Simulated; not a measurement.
**V_Li (site 1) (+1) in a 88-atom cell of Li5SbO5 (C2/m)**

One charge state (+1) of a vacancy in Li5SbO5 (C2/m), run in a cell of 88 host atoms with 1 Li taken out.

Calculated with an electronic-structure code; plane-wave PAW DFT, PBEsol; relaxation and single points of a defect supercell at fixed charge in a uniform background.

## 1. The structure

The cell holds 87 atoms: 39 Li, 8 Sb and 40 O. Cell: a = 10.478 Å, b = 10.478 Å, c = 11.601 Å, α = 107.4°, β = 107.4°, γ = 45.2°. It derives from Li5SbO5 (space group C2/m). Nearest the centre at fractional (0.656, 0.656, 0.570): O73 at 2.00 Å, O66 at 2.05 Å, O44 at 2.05 Å, O86 at 2.07 Å, O84 at 2.22 Å, Li25 at 2.62 Å, Li47 at 2.62 Å, Li60 at 2.67 Å. The cell carries charge +1.

Structure file:

```xyz
87
Lattice="9.6725 -4.0286 -0.0043 9.6725 4.0286 -0.0043 -3.7619 0.0000 10.9737" Properties=species:S:1:pos:R:3 pbc="T T T"
Li    1.5529    0.0000    3.6041
Li   -0.9405    0.0000    2.7434
Li    5.0423    0.0000    4.7159
Li    2.7493    0.0000    0.7667
Li    6.2387    0.0000    1.8784
Sb    0.0000    0.0000    0.0000
O    -0.1504    0.0000    4.5302
O     4.8363    0.0000   -0.0021
O     6.8633    0.0000    3.7355
O     0.9282    0.0000    1.7471
O     7.9420    0.0000    0.9524
Li   -0.3281    0.0000    9.0909
Li   -2.8214    0.0000    8.2302
Li    3.1614    0.0000   10.2027
Li    0.8683    0.0000    6.2535
Li    4.3578    0.0000    7.3653
Sb   -1.8809    0.0000    5.4868
O    -2.0313    0.0000   10.0170
O     2.9553    0.0000    5.4847
O     4.9824    0.0000    9.2223
O    -0.9527    0.0000    7.2339
O     6.0611    0.0000    6.4392
Li    6.3891    2.0143    3.6020
Li    3.8958    2.0143    2.7413
Li    9.8786    2.0143    4.7137
Li    7.5855    2.0143    0.7645
Li   11.0750    2.0143    1.8763
Sb    4.8363    2.0143   -0.0021
O     4.6858    2.0143    4.5281
O     9.6725    2.0143   -0.0043
O    11.6996    2.0143    3.7333
O     5.7645    2.0143    1.7450
O    12.7783    2.0143    0.9502
Li    4.5082    2.0143    9.0888
Li    2.0149    2.0143    8.2281
Li    7.9977    2.0143   10.2006
Li    5.7046    2.0143    6.2514
Li    9.1941    2.0143    7.3631
Sb    2.9553    2.0143    5.4847
O     2.8049    2.0143   10.0149
O     7.7916    2.0143    5.4826
O     9.8187    2.0143    9.2202
O     3.8836    2.0143    7.2318
O    10.8974    2.0143    6.4371
Li    6.3891   -2.0143    3.6020
Li    3.8958   -2.0143    2.7413
Li    9.8786   -2.0143    4.7137
Li    7.5855   -2.0143    0.7645
Li   11.0750   -2.0143    1.8763
Sb    4.8363   -2.0143   -0.0021
O     4.6858   -2.0143    4.5281
O     9.6725   -2.0143   -0.0043
O    11.6996   -2.0143    3.7333
O     5.7645   -2.0143    1.7450
O    12.7783   -2.0143    0.9502
Li    4.5082   -2.0143    9.0888
Li    2.0149   -2.0143    8.2281
Li    7.9977   -2.0143   10.2006
Li    5.7046   -2.0143    6.2514
Li    9.1941   -2.0143    7.3631
Sb    2.9553   -2.0143    5.4847
O     2.8049   -2.0143   10.0149
O     7.7916   -2.0143    5.4826
O     9.8187   -2.0143    9.2202
O     3.8836   -2.0143    7.2318
O    10.8974   -2.0143    6.4371
Li   11.2254    0.0000    3.5999
Li    8.7321    0.0000    2.7391
Li   14.7149    0.0000    4.7116
Li   12.4218    0.0000    0.7624
Li   15.9112    0.0000    1.8742
Sb    9.6725    0.0000   -0.0043
O     9.5221    0.0000    4.5259
O    14.5088    0.0000   -0.0064
O    16.5359    0.0000    3.7312
O    10.6008    0.0000    1.7428
O    17.6145    0.0000    0.9481
Li    9.3445    0.0000    9.0867
Li    6.8511    0.0000    8.2260
Li   12.8339    0.0000   10.1984
Li   14.0303    0.0000    7.3610
Sb    7.7916    0.0000    5.4826
O     7.6412    0.0000   10.0127
O    12.6279    0.0000    5.4804
O    14.6549    0.0000    9.2180
O     8.7198    0.0000    7.2296
O    15.7336    0.0000    6.4349
```

Known beforehand: the electronic dielectric constant, (3.28, 3.42, 3.24), and the static one, principal values (10.17, 11.71, 14.19), from a response run on this crystal (DFPT, PBEsol) at that run's own cell.

The cell's shortest repeat is 8.1 Å.

The total moment is held at 2 μB.

## 2. Relaxing the atoms, PBEsol

Each atom starts 0.05 Å or so off its site in a random direction: a symmetric start keeps its symmetry, and would miss off-centre moves and Jahn–Teller distortions. Forces are taken at one point at (¼, ¼, ¼). The cell holds 1 electron fewer than the neutral one, with a uniform background that keeps it neutral on the whole. The moment is locked at 2 μB to get this spin state; other moments, where tried, are runs of their own.

Input file qp1_M2.relax/input.yaml:

```yaml
crystal:
  lattice:
    - [4.83626049, -2.01428815, -0.002135]
    - [4.83626049, 2.01428815, -0.002135]
    - [-1.88092547, 0.0, 5.48682516]
  atoms:
    - { symbol: Li, position: [0.28832333, 0.28832333, 0.65709259] }
    - { symbol: Li, position: [0.0, 0.0, 0.5] }
    - { symbol: Li, position: [0.6885477, 0.6885477, 0.86002782] }
    - { symbol: Li, position: [0.3114523, 0.3114523, 0.13997218] }
    - { symbol: Li, position: [0.71167667, 0.71167667, 0.34290741] }
    - { symbol: Sb, position: [0.0, 0.0, 0.0] }
    - { symbol: O, position: [0.14502679, 0.14502679, 0.82576217] }
    - { symbol: O, position: [0.5, 0.5, 0.0] }
    - { symbol: O, position: [0.84208943, 0.84208943, 0.68146151] }
    - { symbol: O, position: [0.15791057, 0.15791057, 0.31853849] }
    - { symbol: O, position: [0.85497321, 0.85497321, 0.17423783] }
  supercell: [2, 2, 2]
  defects: [{ vacancy: 80 }]
total_charge: 1
basis:
  ecutwfc: 420
  xc_grid: 2
hamiltonian:
  xc: pbesol
kpoints:
  mp_grid: { grid: [1, 1, 1], shift: [0.25, 0.25, 0.25] }
magnetization:
  spin_polarized: true
  initial_magnetization: 2
  spin_locking: { lock_magnetization: hard }
scf:
  occupations: { method: fixed }
  max_iter: 80
output:
  forces: true
  charged_corrections:
    epsilon: [3.28, 3.42, 3.24]
    static_epsilon: [[14.06, 0.0, 0.71], [0.0, 11.71, 0.0], [0.71, 0.0, 10.3]]
relax:
  f_tol: 0.02
  max_steps: 80
  random_displacement: { amplitude: 0.05, seed: 3418 }
checkpoint:
  write: "../qp1_M2.relax.run"
  compress: false
  write_wavefunctions: true
  write_every: 100000
```

Started as:

```
$ dft run input.yaml --threads 4 --pin off --max-ram 7536MiB --backend cpu --events-out ev --progress --plain --runs-dir out
```

Numbers of over 12 decimals in the logs are rounded to 6 here.

The log of the run:

```text
[... repeated set-up lines and file paths are left out, and long positions are rounded to six places ...]
Engine: dft, aarch64-unknown-linux-gnu
Pseudopotentials: kind: paw
Pseudopotential: Li, paw, valence charge 3, recommended cutoff 420 eV (normal), Li.paw
Pseudopotential: Sb, paw, valence charge 15, recommended cutoff 420 eV (normal), Sb.paw
Pseudopotential: O, paw, valence charge 6, recommended cutoff 420 eV (normal), O.paw
Functional definition: PBEsol
  exchange = pbesol_x
  correlation = pbesol_c
Crystal: 87 atoms, lattice volume = 855.080 Å³
Basis set: ecut = 420 eV, 16739 PW (Γ), exchange–correlation on 144×144×160 points (8 copies of the dense FFT grid, shifted against one another)
Bands: 326, of which v1, the nominal top of the filled ones, is band 238 counted from 1 (237 counted from 0)
Symmetry: 1 space group operations
k-points: 1
Non-local potential: Li, projectors of the file, l = 0: 3, l = 1: 2, l = 2: 1
Non-local potential: Sb, projectors of the file, l = 0: 2, l = 1: 2, l = 2: 2, l = 3: 2
Non-local potential: O, projectors of the file, l = 0: 2, l = 1: 2, l = 2: 1
PAW form: soft (Blöchl's): semilocal exchange-correlation on the pseudo side does not see the compensation charge
PAW frozen core: Sb, regenerated for the run's functional, and the local potential with it (the file was generated under x = pbe(κ = 0.804, μ = 0.219515), c = pbe(β = 0.066725))
PAW frozen core: O, regenerated for the run's functional, and the local potential with it (the file was generated under x = pbe(κ = 0.804, μ = 0.219515), c = pbe(β = 0.066725))
PAW one-centre angular grid: Li, 110 points (default); XC on 64 Gauss nodes
PAW one-centre angular grid: Sb, 590 points (default); XC on 64 Gauss nodes
PAW one-centre angular grid: O, 110 points (default); XC on 64 Gauss nodes
Initial density: superposition of atomic densities (chi_scale 0.1, normalization cell, long waves kept (reshape's long-wave potential 0.23 eV rms))
Starting moments: Σ|m| = 2 μB on 87 of 87 sites
Initial wavefunctions: pseudopotential atomic-orbital guess
Functional: x = pbesol(κ = 0.804, μ = 0.123457), c = pbesol(β = 0.046)
SCF iter   1: F=—  HF=-81699.786003 eV  |F-HF|=—  |Δ(HF+E_count)|=         —  Δρ=4.76e-2 (↑3.88e-2 ↓4.76e-2)  dr2=7.33e1  dr2_m=1.24e0  M=2.000 μB ∫|m|=2.076 μB  β_m=0.30  ethr=3.10e-3  ⟨swp⟩=4.0  Hψ=2092  notcnv=0  defer=168
preconditioner: auto → Resta (q_TF=auto, 2.475 Å⁻¹)  ε∞=3.1  [insulator: Δε(μ)=0.094 eV  Ē_g=15.540 eV  n_scr=210 (ndim 8)  ℏωp=22.6 eV  f_vac=0.000  ε∞_Penn≈3.1]
spin=Collinear: Resta preconditioning applied to the charge; magnetization (m = ρ↑ − ρ↓) channel mixes plain (no charge-response kernel on spin).
SCF iter   2: F=—  HF=-81688.759807 eV  |F-HF|=—  |Δ(HF+E_count)|=    1.10e1  Δρ=3.54e-2 (↑2.60e-2 ↓3.54e-2)  dr2=3.15e1  dr2_m=9.55e-1  M=2.000 μB ∫|m|=2.113 μB  β_m=0.39  ethr=3.10e-3  ⟨swp⟩=2.0  Hψ=992  notcnv=0  defer=170
SCF iter   3: F=—  HF=-81684.318646 eV  |F-HF|=—  |Δ(HF+E_count)|=    4.44e0  Δρ=2.49e-2 (↑1.77e-2 ↓2.49e-2)  dr2=1.42e1  dr2_m=4.35e-1  M=2.000 μB ∫|m|=2.145 μB  β_m=0.45  ethr=3.10e-3  ⟨swp⟩=2.0  Hψ=975  notcnv=0  defer=171
SCF iter   4: F=—  HF=-81682.327820 eV  |F-HF|=—  |Δ(HF+E_count)|=    1.99e0  Δρ=2.23e-2 (↑1.03e-2 ↓2.23e-2)  dr2=1.14e1  dr2_m=5.17e-1  M=2.000 μB ∫|m|=2.214 μB  β_m=0.42  ethr=2.98e-3  ⟨swp⟩=2.0  Hψ=757  notcnv=0  defer=170
SCF iter   5: F=—  HF=-81681.387740 eV  |F-HF|=—  |Δ(HF+E_count)|=   9.40e-1  Δρ=1.44e-2 (↑3.72e-3 ↓1.44e-2)  dr2=3.50e0  dr2_m=3.68e-1  M=2.000 μB ∫|m|=2.254 μB  β_m=0.46  ethr=2.39e-3  ⟨swp⟩=2.0  Hψ=762  notcnv=0  defer=171
SCF iter   6: F=—  HF=-81681.356499 eV  |F-HF|=—  |Δ(HF+E_count)|=   3.12e-2  Δρ=1.08e-2 (↑4.31e-3 ↓1.08e-2)  dr2=2.38e0  dr2_m=1.43e-1  M=2.000 μB ∫|m|=2.228 μB  β_m=0.38  ethr=7.36e-4  ⟨swp⟩=2.0  Hψ=761  notcnv=0  defer=171
SCF iter   7: F=—  HF=-81681.283537 eV  |F-HF|=—  |Δ(HF+E_count)|=   7.30e-2  Δρ=9.66e-3 (↑2.09e-3 ↓9.66e-3)  dr2=1.71e0  dr2_m=1.60e-1  M=2.000 μB ∫|m|=2.244 μB  β_m=0.38  ethr=5.00e-4  ⟨swp⟩=2.0  Hψ=692  notcnv=0  defer=172
SCF iter   8: F=—  HF=-81681.234992 eV  |F-HF|=—  |Δ(HF+E_count)|=   4.85e-2  Δρ=7.81e-3 (↑1.87e-3 ↓7.81e-3)  dr2=7.57e-1  dr2_m=1.19e-1  M=2.000 μB ∫|m|=2.232 μB  β_m=0.49  ethr=3.60e-4  ⟨swp⟩=1.5  Hψ=578  notcnv=0  defer=170
SCF iter   9: F=—  HF=-81681.239903 eV  |F-HF|=—  |Δ(HF+E_count)|=   4.91e-3  Δρ=6.30e-3 (↑2.08e-3 ↓6.30e-3)  dr2=5.74e-1  dr2_m=6.87e-2  M=2.000 μB ∫|m|=2.226 μB  β_m=0.45  ethr=1.59e-4  ⟨swp⟩=2.0  Hψ=642  notcnv=0  defer=171
SCF iter  10: F=—  HF=-81681.228692 eV  |F-HF|=—  |Δ(HF+E_count)|=   1.12e-2  Δρ=4.64e-3 (↑1.75e-3 ↓4.64e-3)  dr2=3.33e-1  dr2_m=3.98e-2  M=2.000 μB ∫|m|=2.222 μB  β_m=0.41  ethr=1.20e-4  ⟨swp⟩=2.0  Hψ=648  notcnv=0  defer=172
SCF iter  11: F=—  HF=-81681.229212 eV  |F-HF|=—  |Δ(HF+E_count)|=   5.19e-4  Δρ=2.93e-3 (↑8.75e-4 ↓2.93e-3)  dr2=1.31e-1  dr2_m=1.45e-2  M=2.000 μB ∫|m|=2.220 μB  β_m=0.37  ethr=7.00e-5  ⟨swp⟩=2.0  Hψ=511  notcnv=0  defer=172
SCF iter  12: F=—  HF=-81681.235249 eV  |F-HF|=—  |Δ(HF+E_count)|=   6.04e-3  Δρ=2.87e-3 (↑4.59e-4 ↓2.87e-3)  dr2=1.27e-1  dr2_m=1.49e-2  M=2.000 μB ∫|m|=2.221 μB  β_m=0.29  ethr=2.74e-5  ⟨swp⟩=2.0  Hψ=537  notcnv=0  defer=172
SCF iter  13: F=—  HF=-81681.234123 eV  |F-HF|=—  |Δ(HF+E_count)|=   1.13e-3  Δρ=1.46e-3 (↑3.89e-4 ↓1.46e-3)  dr2=4.20e-2  dr2_m=3.54e-3  M=2.000 μB ∫|m|=2.217 μB  β_m=0.27  ethr=2.66e-5  ⟨swp⟩=2.0  Hψ=490  notcnv=0  defer=172
SCF iter  14: F=—  HF=-81681.234003 eV  |F-HF|=—  |Δ(HF+E_count)|=   1.20e-4  Δρ=7.14e-4 (↑2.34e-4 ↓7.14e-4)  dr2=9.45e-3  dr2_m=1.03e-3  M=2.000 μB ∫|m|=2.217 μB  β_m=0.41  ethr=8.82e-6  ⟨swp⟩=2.0  Hψ=490  notcnv=0  defer=172
SCF iter  15: F=—  HF=-81681.235355 eV  |F-HF|=—  |Δ(HF+E_count)|=   1.35e-3  Δρ=6.41e-4 (↑1.45e-4 ↓6.41e-4)  dr2=5.19e-3  dr2_m=7.27e-4  M=2.000 μB ∫|m|=2.217 μB  β_m=0.36  ethr=1.98e-6  ⟨swp⟩=1.5  Hψ=747  notcnv=0  defer=170
SCF iter  16: F=—  HF=-81681.235900 eV  |F-HF|=—  |Δ(HF+E_count)|=   5.45e-4  Δρ=3.43e-4 (↑1.12e-4 ↓3.43e-4)  dr2=1.66e-3  dr2_m=2.04e-4  M=2.000 μB ∫|m|=2.217 μB  β_m=0.34  ethr=1.09e-6  ⟨swp⟩=2.0  Hψ=660  notcnv=0  defer=172
SCF iter  17: F=—  HF=-81681.235957 eV  |F-HF|=—  |Δ(HF+E_count)|=   5.74e-5  Δρ=2.31e-4 (↑6.18e-5 ↓2.31e-4)  dr2=5.82e-4  dr2_m=1.09e-4  M=2.000 μB ∫|m|=2.217 μB  β_m=0.33  ethr=3.48e-7  ⟨swp⟩=2.0  Hψ=488  notcnv=0  defer=172
SCF iter  18: F=—  HF=-81681.235993 eV  |F-HF|=—  |Δ(HF+E_count)|=   3.60e-5  Δρ=1.32e-4 (↑3.83e-5 ↓1.32e-4)  dr2=2.06e-4  dr2_m=3.61e-5  M=2.000 μB ∫|m|=2.217 μB  β_m=0.31  ethr=1.22e-7  ⟨swp⟩=2.0  Hψ=495  notcnv=0  defer=172
[...]
SCF iter  10: F=—  HF=-81682.435533 eV  |F-HF|=—  |Δ(HF+E_count)|=   1.89e-6  Δρ=3.61e-5 (↑9.85e-6 ↓3.61e-5)  dr2=1.31e-5  dr2_m=2.58e-6  M=2.000 μB ∫|m|=2.225 μB  β_m=0.29  ethr=3.38e-9  ⟨swp⟩=1.0  Hψ=486  notcnv=0  defer=166
SCF iter  11: F=—  HF=-81682.435533 eV  |F-HF|=—  |Δ(HF+E_count)|=   5.12e-7  Δρ=1.20e-5 (↑5.05e-6 ↓1.20e-5)  dr2=2.02e-6  dr2_m=2.95e-7  M=2.000 μB ∫|m|=2.225 μB  β_m=0.28  ethr=2.76e-9  ⟨swp⟩=1.0  Hψ=486  notcnv=0  defer=166
SCF iter  12: F=—  HF=-81682.435534 eV  |F-HF|=—  |Δ(HF+E_count)|=   1.84e-7  Δρ=6.18e-6 (↑3.27e-6 ↓6.18e-6)  dr2=4.79e-7  dr2_m=8.20e-8  M=2.000 μB ∫|m|=2.225 μB  β_m=0.30  ethr=4.24e-10  ⟨swp⟩=1.0  Hψ=486  notcnv=0  defer=166
SCF iter  13: F=—  HF=-81682.435534 eV  |F-HF|=—  |Δ(HF+E_count)|=   9.26e-8  Δρ=5.09e-6 (↑2.06e-6 ↓5.09e-6)  dr2=2.92e-7  dr2_m=4.08e-8  M=2.000 μB ∫|m|=2.225 μB  β_m=0.33  ethr=1.01e-10  ⟨swp⟩=1.5  Hψ=530  notcnv=0  defer=166
SCF iter  14: F=—  HF=-81682.435534 eV  |F-HF|=—  |Δ(HF+E_count)|=   2.32e-8  Δρ=7.59e-6 (↑1.51e-6 ↓7.59e-6)  dr2=6.26e-7  dr2_m=1.15e-7  M=2.000 μB ∫|m|=2.225 μB  β_m=0.28  ethr=6.13e-11  ⟨swp⟩=1.0  Hψ=486  notcnv=0  defer=166
iter 15 did not close the SCF: its close was put off for a magnetic moment that had not settled (scf_convergence_deferred on its scf_iter line)
SCF iter  15: F=-81682.435534 eV  HF=-81682.435534 eV  |F-HF|=1.53e-8  |Δ(HF+E_count)|=   1.51e-8  Δρ=2.12e-6 (↑8.42e-7 ↓2.12e-6)  dr2=5.32e-8  dr2_m=8.34e-9  M=2.000 μB ∫|m|=2.225 μB  β_m=0.31  ethr=2.10e-11  ⟨swp⟩=2.0  Hψ=1224  notcnv=0
iter 16 did not close the SCF: its close was put off for a magnetic moment that had not settled (scf_convergence_deferred on its scf_iter line)
SCF iter  16: F=-81682.435534 eV  HF=-81682.435534 eV  |F-HF|=6.00e-8  |Δ(HF+E_count)|=   1.38e-8  Δρ=2.93e-6 (↑4.58e-7 ↓2.93e-6)  dr2=8.70e-8  dr2_m=1.58e-8  M=2.000 μB ∫|m|=2.225 μB  β_m=0.23  ethr=1.12e-11  ⟨swp⟩=2.0  Hψ=1188  notcnv=0
iter 17 did not close the SCF: its close was put off for a magnetic moment that had not settled (scf_convergence_deferred on its scf_iter line)
SCF iter  17: F=-81682.435534 eV  HF=-81682.435534 eV  |F-HF|=5.15e-9  |Δ(HF+E_count)|=  9.60e-10  Δρ=1.16e-6 (↑3.56e-7 ↓1.16e-6)  dr2=1.44e-8  dr2_m=2.61e-9  M=2.000 μB ∫|m|=2.225 μB  β_m=0.26  ethr=1.12e-11  ⟨swp⟩=1.0  Hψ=1146  notcnv=0
SCF iter  18: F=-81682.435534 eV  HF=-81682.435534 eV  |F-HF|=5.24e-10  |Δ(HF+E_count)|=   2.36e-9  Δρ=5.34e-7 (↑2.71e-7 ↓5.34e-7)  dr2=4.27e-9  dr2_m=4.89e-10  M=2.000 μB ∫|m|=2.225 μB  ethr=3.03e-12  ⟨swp⟩=1.0  Hψ=1146  notcnv=0
SCF 10 converged in 18 iterations: F = -81682.435534 eV  dr2 = 4.27e-9
relax step  10: F+E_penalty+E_count = -81682.43553374 eV  Δ(F+E_penalty+E_count) = -2.198e-4 eV  max|allowed force component| = 6.307e-3 eV/Å  Δτ_max = 0.0206 Å  (18 SCF iters, accepted)
NSCF: frozen V_eff on 1 k-points
the band table was solved once a step of the walk had ended and its energy, with any forces and stress, was formed, with the checks that follow a solve (2997 applications of the Hamiltonian). They found nothing against the state; [...]
SCF converged after 18 iterations
Stability checked in part: among states of this total moment the steps that led to this state did not find it unstable. No probe was made; neither looks for a lower state of another moment (fixed_total_moment; see scf.lower_state_search)
Magnetization: 2.0000 μB (239.0000 up, 237.0000 down)
Absolute magnetization: 2.2255 μB (∫|ρ↑−ρ↓|, with the PAW one-centre terms)
Spin contamination: 0.0020 ħ² per cell (⟨S²⟩ above its minimum at these occupations)
Per-site moments (μB) at R_I (Å): [(-0.000238516, 0.793610), (-2.1424473925113228e-5, 0.802395), (0.00059878, 0.823187), [... 84 left out ...]
Free energy (F): -81682.435534 eV
Harris-Foulkes:  -81682.435534 eV  (|F-HF|=5.24e-10)
Internal energy: -81682.435534 eV  (E = F + TS)
E sigma→0 (E₀):  -81682.435534 eV
Fermi energy:    4.765155 (↑ 4.703346, ↓ 4.765155) eV
--- Per-component energies (eV) ---
  E_band       = -5072.564101
  E_kinetic    = 9586.668477
  E_local      = -36241.686772  (includes V_loc(G=0)·N_el)
  E_nonlocal   = 3634.728427
  E_hartree    = 14503.259227
  E_xc         = -4455.889218
  E_vxc        = -5090.072991  (∫ρ·V_xc dr)
  E_paw        = -42935.697134  (= ΣΔE_a)
  E_vpaw       = -5968.817123  (= ΣTr[D̂ρ^β])
  E_aug_tail   = 0.098067  (compensation charges beyond the density's cutoff)
  E_ewald      = -25777.982981
  E_core_change = 4.066372  (= ΣΔE_core)
  E_smearing   = -0.000000  (= −TS)
  E_closure    = -0.000000  (closes the sum)
  E_deformation_potential = 16.289231  (in the stress; not in F)
  Σ components = -81682.435534   (vs F -81682.435534, Δ=0.00e0)
--- Forces (eV/Å), atoms counted from 1 ---
  atom   1  Li    -0.00065011    -0.00030214    -0.00057195
  atom   2  Li    -0.00002878     0.00025368     0.00036176
  [... 22 atoms left out ...]
  atom  25  Li    -0.00001072    -0.00015860     0.00068007
  [... 12 atoms left out ...]
  atom  38  Li    -0.00099665     0.00003159    -0.00087457
  [... 5 atoms left out ...]
  atom  44  O      0.00178657     0.00031119     0.00006883
  [... 2 atoms left out ...]
  atom  47  Li     0.00060910    -0.00030735     0.00113643
  [... 12 atoms left out ...]
  atom  60  Li     0.00075176    -0.00048079     0.00058480
  [... 5 atoms left out ...]
  atom  66  O      0.00014378     0.00071328     0.00014301
  atom  67  Li    -0.00353254     0.00065681    -0.00233943
  [... 5 atoms left out ...]
  atom  73  O      0.00281158     0.00003222     0.00064128
  [... 10 atoms left out ...]
  atom  84  O     -0.00132958     0.00040518     0.00149462
  [... 1 atom left out ...]
  atom  86  O     -0.00040048    -0.00099179    -0.00039166
  [... 1 atom left out ...]
  max |Σ_I F_I| component: 1.21e-5 eV/Å
--- Charged-cell corrections in eV (Makov–Payne, q = +1.000 e, ε = [[14.060, 0.000, 0.710], [0.000, 11.710, 0.000], [0.710, 0.000, 10.300]]) ---
  F (periodic)     = -81682.435534  (uncorrected; the corrections below are reported, never added to it)
  E_corr1          = +0.174125  (monopole, q²α_M/2ε̄L, of the cell on which ε is isotropic)
  F Makov-Payne    = -81682.261408  (F + E_corr1; no measured alignment; for a localised charge, not one spread in a band: unchecked)
  no potential alignment in this run, which stands beside a crystal: run the host's input off dft write-host-input, and read the two finished runs by dft place-levels (neither reads a slab, a wire or a sheet, whose cell leaves a vacuum)
--- Band table (eV) ---
  k-point 0 ↑: bands = ["-37.5285", "-37.5026", "-37.4769", "-37.4652", [... 318 left out ...] "17.1322", "17.1637", "17.3087", "17.4182"]
  k-point 0 ↓: bands = ["-37.5297", "-37.5033", "-37.4780", "-37.4661", [... 318 left out ...] "17.1444", "17.1811", "17.3223", "17.4334"]
--- Relaxed structure (10 steps of the walk, 10 accepted, 0 SCFs on fresh bases) ---
  F+E_penalty+E_count = -81682.43553374 eV   max|allowed force component| = 6.307e-3 eV/Å
  atoms:
    - { symbol: Li, position: [0.141955, 0.143127, 0.327819] }
    - { symbol: Li, position: [-0.004573, 0.004270, 0.249555] }
    [... 22 atoms left out ...]
    - { symbol: Li, position: [0.351246, 0.839147, 0.433277] }
    [... 12 atoms left out ...]
    - { symbol: Li, position: [0.364987, 0.853273, 0.672623] }
    [... 5 atoms left out ...]
    - { symbol: O, position: [0.411042, 0.946513, 0.587886] }
    [... 2 atoms left out ...]
    - { symbol: Li, position: [0.839779, 0.351875, 0.434984] }
    [... 12 atoms left out ...]
    - { symbol: Li, position: [0.844221, 0.367398, 0.667627] }
    [... 5 atoms left out ...]
    - { symbol: O, position: [0.946286, 0.411291, 0.587961] }
    - { symbol: Li, position: [0.645239, 0.645494, 0.334601] }
    [... 5 atoms left out ...]
    - { symbol: O, position: [0.569930, 0.567172, 0.406668] }
    [... 10 atoms left out ...]
    - { symbol: O, position: [0.754057, 0.754655, 0.488190] }
    [... 1 atom left out ...]
    - { symbol: O, position: [0.563584, 0.583012, 0.664335] }
    [... 1 atom left out ...]
```

Run time: 10 min. Hardware: 4 threads of Arm Neoverse V1, shared host; peak memory 3.2 GiB.

[end of part 1 of 3]

[Logs are printed without paths, hosts, clocks, repeated set-up lines and the standing remarks that a program may print on its own settings, such as how far it seeks lower states.]

[Hosts, paths, dates, database ids (printed as entryN), source tags and the programs' standing remarks are cut or masked in the printed files.]

[A defect's name tells the site on which it was built; relaxed atoms can leave that site.]

[For some hosts the program warned that the k-mesh of the response run may be too coarse for force constants and the static dielectric constant; such warnings are not shown here.]
